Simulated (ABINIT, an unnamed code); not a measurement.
## Quasiparticle gap of RbCl (Fm-3m) in ABINIT

Wanted: ground state, empty states, screening and self-energy for RbCl (Fm-3m).

Program: ABINIT 10.8.3. Level of theory: LDA and many-body steps on it, plane waves. Results are calculated unless marked as measured.

Report form: the programs' logs are mostly left out.

The database entry behind the starting cell differs from later determinations by our own check (about 0.5 % short), so it need not match the best structure at ambient conditions.

## 1. Set-up

It takes space group Fm-3m (No. 225, cubic). The conventional cell has a = 6.548 Å, b = 6.548 Å, c = 6.548 Å, α = 90.00°, β = 90.00°, γ = 90.00°. Nearest to Rb lie 6 Cl at 3.27 Å. Cl has 6 Rb at 3.27 Å nearest. Farther neighbours and most contacts between anions are not listed.

The cell and positions come from the Crystallography Open Database and are kept as given unless a step says otherwise.

## 2. Ground state

This step: ABINIT 10.8.3; DFT, LDA, plane waves, norm-conserving pseudopotentials.

The ground-state density comes first.

Contents of run.abi:

```
acell 3*1.0 Angstrom
rprim 
  -0.000000000000 3.274000000000 3.274000000000
  3.274000000000 0.000000000000 3.274000000000
  3.274000000000 3.274000000000 -0.000000000000
ntypat 2
znucl 37 17
natom 2
typat 1 2
xred 
  0.000000000000 0.000000000000 0.000000000000
  0.500000000000 0.500000000000 0.500000000000
pp_dirpath "pseudos"
pseudos "Rb.upf, Cl.upf"
ecut 24
ngkpt 6 6 6
nshiftk 1
shiftk 0 0 0
kptopt 1
chksymbreak 0
nband 13
occopt 1
tolvrs 1e-10
nstep 60
prtwf 0
optforces 0
optstress 0
indata_prefix "in"
outdata_prefix "out"
tmpdata_prefix "tmp"
```

Started as:

```sh
$ OMP_NUM_THREADS=1 mpirun -n 4 abinit run.abi > log
```

It took 11 s on 4 MPI ranks of Arm Neoverse N1, shared host; peak memory 0.29 GiB; 43 s of CPU time.

Numbers from this step:

```
total energy               : -1187.8174 eV
gap                        : 4.595 eV
k of the valence top       : 0, 0, 0
k of the conduction bottom : 0, 0, 0
least direct gap           : 4.595 eV
```

The gap is direct, at Γ.

## 3. Bands along the symmetry lines

Levels along a band path, at the cheap level, show where the edges lie and whether the meshes to come will hold them.

Contents of run.abi:

```
acell 3*1.0 Angstrom
rprim 
  -0.000000000000 3.274000000000 3.274000000000
  3.274000000000 0.000000000000 3.274000000000
  3.274000000000 3.274000000000 -0.000000000000
ntypat 2
znucl 37 17
natom 2
typat 1 2
xred 
  0.000000000000 0.000000000000 0.000000000000
  0.500000000000 0.500000000000 0.500000000000
pp_dirpath "pseudos"
pseudos "Rb.upf, Cl.upf"
ecut 24
iscf -2
irdden 1
kptopt 0
nkpt 50
kpt 
  0.00000000 0.00000000 0.00000000
  0.06250000 0.00000000 0.06250000
  0.12500000 0.00000000 0.12500000
  0.18750000 0.00000000 0.18750000
  0.25000000 0.00000000 0.25000000
  0.31250000 0.00000000 0.31250000
  0.37500000 0.00000000 0.37500000
  0.43750000 0.00000000 0.43750000
  0.50000000 0.00000000 0.50000000
  0.51562500 0.03125000 0.51562500
  0.53125000 0.06250000 0.53125000
  0.54687500 0.09375000 0.54687500
  0.56250000 0.12500000 0.56250000
  0.57812500 0.15625000 0.57812500
  0.59375000 0.18750000 0.59375000
  0.60937500 0.21875000 0.60937500
  0.62500000 0.25000000 0.62500000
  0.37500000 0.37500000 0.75000000
  0.32812500 0.32812500 0.65625000
  0.28125000 0.28125000 0.56250000
  0.23437500 0.23437500 0.46875000
  0.18750000 0.18750000 0.37500000
  0.14062500 0.14062500 0.28125000
  0.09375000 0.09375000 0.18750000
  0.04687500 0.04687500 0.09375000
  0.00000000 0.00000000 0.00000000
  0.06250000 0.06250000 0.06250000
  0.12500000 0.12500000 0.12500000
  0.18750000 0.18750000 0.18750000
  0.25000000 0.25000000 0.25000000
  0.31250000 0.31250000 0.31250000
  0.37500000 0.37500000 0.37500000
  0.43750000 0.43750000 0.43750000
  0.50000000 0.50000000 0.50000000
  0.50000000 0.46875000 0.53125000
  0.50000000 0.43750000 0.56250000
  0.50000000 0.40625000 0.59375000
  0.50000000 0.37500000 0.62500000
  0.50000000 0.34375000 0.65625000
  0.50000000 0.31250000 0.68750000
  0.50000000 0.28125000 0.71875000
  0.50000000 0.25000000 0.75000000
  0.50000000 0.21875000 0.71875000
  0.50000000 0.18750000 0.68750000
  0.50000000 0.15625000 0.65625000
  0.50000000 0.12500000 0.62500000
  0.50000000 0.09375000 0.59375000
  0.50000000 0.06250000 0.56250000
  0.50000000 0.03125000 0.53125000
  0.50000000 0.00000000 0.50000000
istwfk *1
nband 15
nbdbuf 2
tolwfr 1e-08
nstep 40
prtwf 0
prtvol 0
indata_prefix "in"
outdata_prefix "out"
tmpdata_prefix "tmp"
```

The job ended after 19 s (4 MPI ranks; peak memory 0.27 GiB; 77 s of CPU time).

This step gave:

```yaml
gap: 4.595 eV
k_of_the_valence_top: 0, 0, 0
k_of_the_conduction_bottom: 0, 0, 0
least_direct_gap: 4.595 eV
```

The gap is 4.595 eV, as in the run before at this level.

Electronic bands along the path, in eV, zero at the top of the highest filled band; v1 is the highest filled band, c1 the lowest empty one:

| point | v4 | v3 | v2 | v1 | c1 | c2 | c3 | c4 |
| --- | --- | --- | --- | --- | --- | --- | --- | --- |
| Γ | -7.87 | 0.00 | 0.00 | 0.00 | 4.59 | 7.72 | 7.72 | 7.72 |
| halfway | -7.89 | -0.58 | -0.07 | -0.07 | 6.01 | 6.54 | 9.26 | 9.28 |
| X | -7.99 | -0.34 | -0.11 | -0.11 | 5.84 | 7.76 | 9.36 | 9.91 |
| halfway | -7.97 | -0.33 | -0.21 | -0.15 | 6.05 | 8.04 | 9.02 | 10.03 |
| U | -7.94 | -0.44 | -0.30 | -0.24 | 6.60 | 8.39 | 8.79 | 9.54 |
| jump to K | -7.94 | -0.44 | -0.30 | -0.24 | 6.60 | 8.39 | 8.79 | 9.54 |
| halfway | -7.85 | -0.66 | -0.29 | -0.12 | 6.31 | 7.28 | 8.57 | 9.30 |
| Γ | -7.87 | 0.00 | 0.00 | 0.00 | 4.59 | 7.72 | 7.72 | 7.72 |
| halfway | -7.86 | -0.54 | -0.19 | -0.19 | 5.91 | 7.45 | 8.50 | 8.50 |
| L | -7.85 | -0.96 | -0.37 | -0.37 | 7.38 | 7.69 | 9.98 | 9.98 |
| halfway | -7.87 | -0.72 | -0.32 | -0.31 | 7.38 | 7.55 | 9.53 | 9.64 |
| W | -7.86 | -0.49 | -0.26 | -0.26 | 7.34 | 7.34 | 9.06 | 9.17 |
| halfway | -7.92 | -0.32 | -0.30 | -0.16 | 6.26 | 8.25 | 8.66 | 9.86 |
| X | -7.99 | -0.34 | -0.11 | -0.11 | 5.84 | 7.76 | 9.36 | 9.91 |

## 4. Empty states on the mesh, 4×4×4 mesh, 113 bands

The sums over transitions need many empty states on a uniform mesh; this step solves for them.

Contents of run.abi:

```
acell 3*1.0 Angstrom
rprim 
  -0.000000000000 3.274000000000 3.274000000000
  3.274000000000 0.000000000000 3.274000000000
  3.274000000000 3.274000000000 -0.000000000000
ntypat 2
znucl 37 17
natom 2
typat 1 2
xred 
  0.000000000000 0.000000000000 0.000000000000
  0.500000000000 0.500000000000 0.500000000000
pp_dirpath "pseudos"
pseudos "Rb.upf, Cl.upf"
ecut 24
ngkpt 4 4 4
nshiftk 1
shiftk 0 0 0
kptopt 1
chksymbreak 0
irdden 1
istwfk *1
nband 113
prtvol 0
optdriver 6
gwr_task "HDIAGO"
paral_kgb 0
occopt 1
indata_prefix "in"
outdata_prefix "out"
tmpdata_prefix "tmp"
```

Run time: 55 s. Hardware: 4 MPI ranks; peak memory 1.8 GiB.

This step gave:

```yaml
gap: 4.595 eV
k_of_the_valence_top: 0, 0, 0
k_of_the_conduction_bottom: 0, 0, 0
least_direct_gap: 4.595 eV
k_points_computed: 8
lowest_point_of_the_top_converged_band_above_the_valence_top: 66.1473 eV
```

On this mesh the gap is 4.595 eV.

## 5. Screening, 4×4×4 mesh, 105 bands, screening to 119.7 eV

The RPA dielectric matrix is built and inverted for each q.

This step: RPA screening on LDA, plane waves, norm-conserving pseudopotentials.

run.abi, as its differences from that of step 4:

```diff
@@ -20,10 +20,11 @@
 chksymbreak 0
-irdden 1
 istwfk *1
-nband 113
-prtvol 0
-optdriver 6
-gwr_task "HDIAGO"
-paral_kgb 0
 occopt 1
+irdwfk 1
+optdriver 3
+nband 105
+ecuteps 4.4
+inclvkb 2
+awtr 1
+symchi 1
 indata_prefix "in"
```

Elapsed: 42 s, on 4 MPI ranks; peak memory 0.68 GiB.

Numbers from this step:

```
ε∞ with local fields, on this mesh, along the program's q direction : 2.311
the same without local fields                                       : 2.736
plasma frequency                                                    : 17.73 eV
plane waves in the screening matrix                                 : 181
```

Local fields lower ε∞ by 16 %.

## 6. Self-energy, 4×4×4 mesh, 105 bands, screening to 119.7 eV

The self-energy is evaluated for the states that the input lists, and the levels follow from it, in one-shot runs by the linearised quasiparticle equation.

This step: G0W0 on LDA, plane waves, norm-conserving pseudopotentials.

run.abi, as its differences from that of step 5:

```diff
@@ -23,8 +23,15 @@
 irdwfk 1
-optdriver 3
+optdriver 4
 nband 105
+gwcalctyp 0
+ecutsigx 24
+symsigma 1
+nkptgw 1
+kptgw 
+  0.0000000000 0.0000000000 0.0000000000
+bdgw 
+  6 12
 ecuteps 4.4
-inclvkb 2
-awtr 1
-symchi 1
+irdscr 1
+ppmodel 1
 indata_prefix "in"
```

Elapsed: 8.5 s, on 4 MPI ranks; peak memory 0.57 GiB; 34 s of CPU time.

Numbers from this step:

```yaml
g0w0_gap_on_the_points_computed: 7.68 eV
starting_gap_on_the_mesh: 4.595 eV
k_of_the_valence_top: 0, 0, 0
k_of_the_conduction_bottom: 0, 0, 0
z_at_the_valence_top: 0.802
z_at_the_conduction_bottom: 0.87
least_direct_g0w0_gap_on_the_computed_points: 7.68 eV
```

The gap on the mesh goes from 4.59 eV to 7.68 eV, a correction of +3.09 eV.

Limits: finite bands, cutoff and mesh; no spin-orbit coupling. v1 is the top filled band, c1 the lowest empty one. Levels before and after the correction, in eV, zero at the valence-band top of each column:

|  | conduction bottom | valence top |
| --- | --- | --- |
| Kohn-Sham | 4.59 | 0.00 |
| G0W0 | 7.68 | 0.00 |

|  | level | energy (eV) |
| --- | --- | --- |
| Kohn-Sham | Γ v3-v1 | 0.000 |
| Kohn-Sham | Γ c1 | 4.595 |
| Kohn-Sham | Γ c2-c4 | 7.718 |
| G0W0 | Γ v3-v1 | 0.000 |
| G0W0 | Γ c1 | 7.680 |
| G0W0 | Γ c2-c4 | 11.255 |

## 7. Where the time went

Times are wall times on 4 MPI ranks of Arm Neoverse N1, shared host, good to a factor of about two.

| step | time | share | memory (GiB) |
| --- | --- | --- | --- |
| ground state | 11 s | 8 % | 0.29 |
| bands along the symmetry lines | 19 s | 14 % | 0.27 |
| empty states on the mesh | 55 s | 41 % | 1.8 |
| screening | 42 s | 31 % | 0.68 |
| self-energy | 8.5 s | 6 % | 0.57 |

## 8. What came out

```yaml
lda_gap: 4.59 eV, direct
g0w0_gap_on_the_mesh: 7.68 eV
gw_settings: 4×4×4 mesh, 105 bands, screening to 119.7 eV, Godby-Needs plasmon pole
known_limits: not at the basis limit; no spin-orbit coupling
```

What this shows: G0W0 moves the gap on the mesh from 4.59 eV to 7.68 eV (+3.09 eV), with Z of 0.80 and 0.87 at the edges. Local fields lower the RPA ε∞ on this mesh from 2.74 to 2.31. Only 1 of the mesh's irreducible points was corrected, so a valley elsewhere could overtake. Bands and cutoff are finite, so the gap is not at the basis limit. The miss can reach some tenths of an eV and take either sign; the mesh is an error of its own. In the G0W0 run levels were corrected at 1 k point alone, so a gap called «on the mesh» is the least over those, and an edge elsewhere would be missed. The many-body steps are scalar-relativistic: spin-orbit coupling is not in them.

[Paths, hosts, dates, memory and timing lines, banners, echoed tables and standing remarks are left out of the program output.]

[Logs are printed without paths, hosts, clocks, repeated set-up lines and the standing remarks that a program may print on its own settings, such as how far it seeks lower states.]

[Runs of the session that timed out or met a known fault of the program may be left out.]

[Hosts, paths, dates, database ids (printed as entryN), source tags and the programs' standing remarks are cut or masked in the printed files.]

[G0W0 gaps are taken among the corrected bands and points alone; a level outside them can change the order at an edge.]

[Where the unnamed code stands beside ABINIT at settings called matched, ABINIT's density can come from a denser mesh and the files from another edition; pairs whose starting gaps differed by over 0.03 eV were left out, so agreement reads better than it is.]
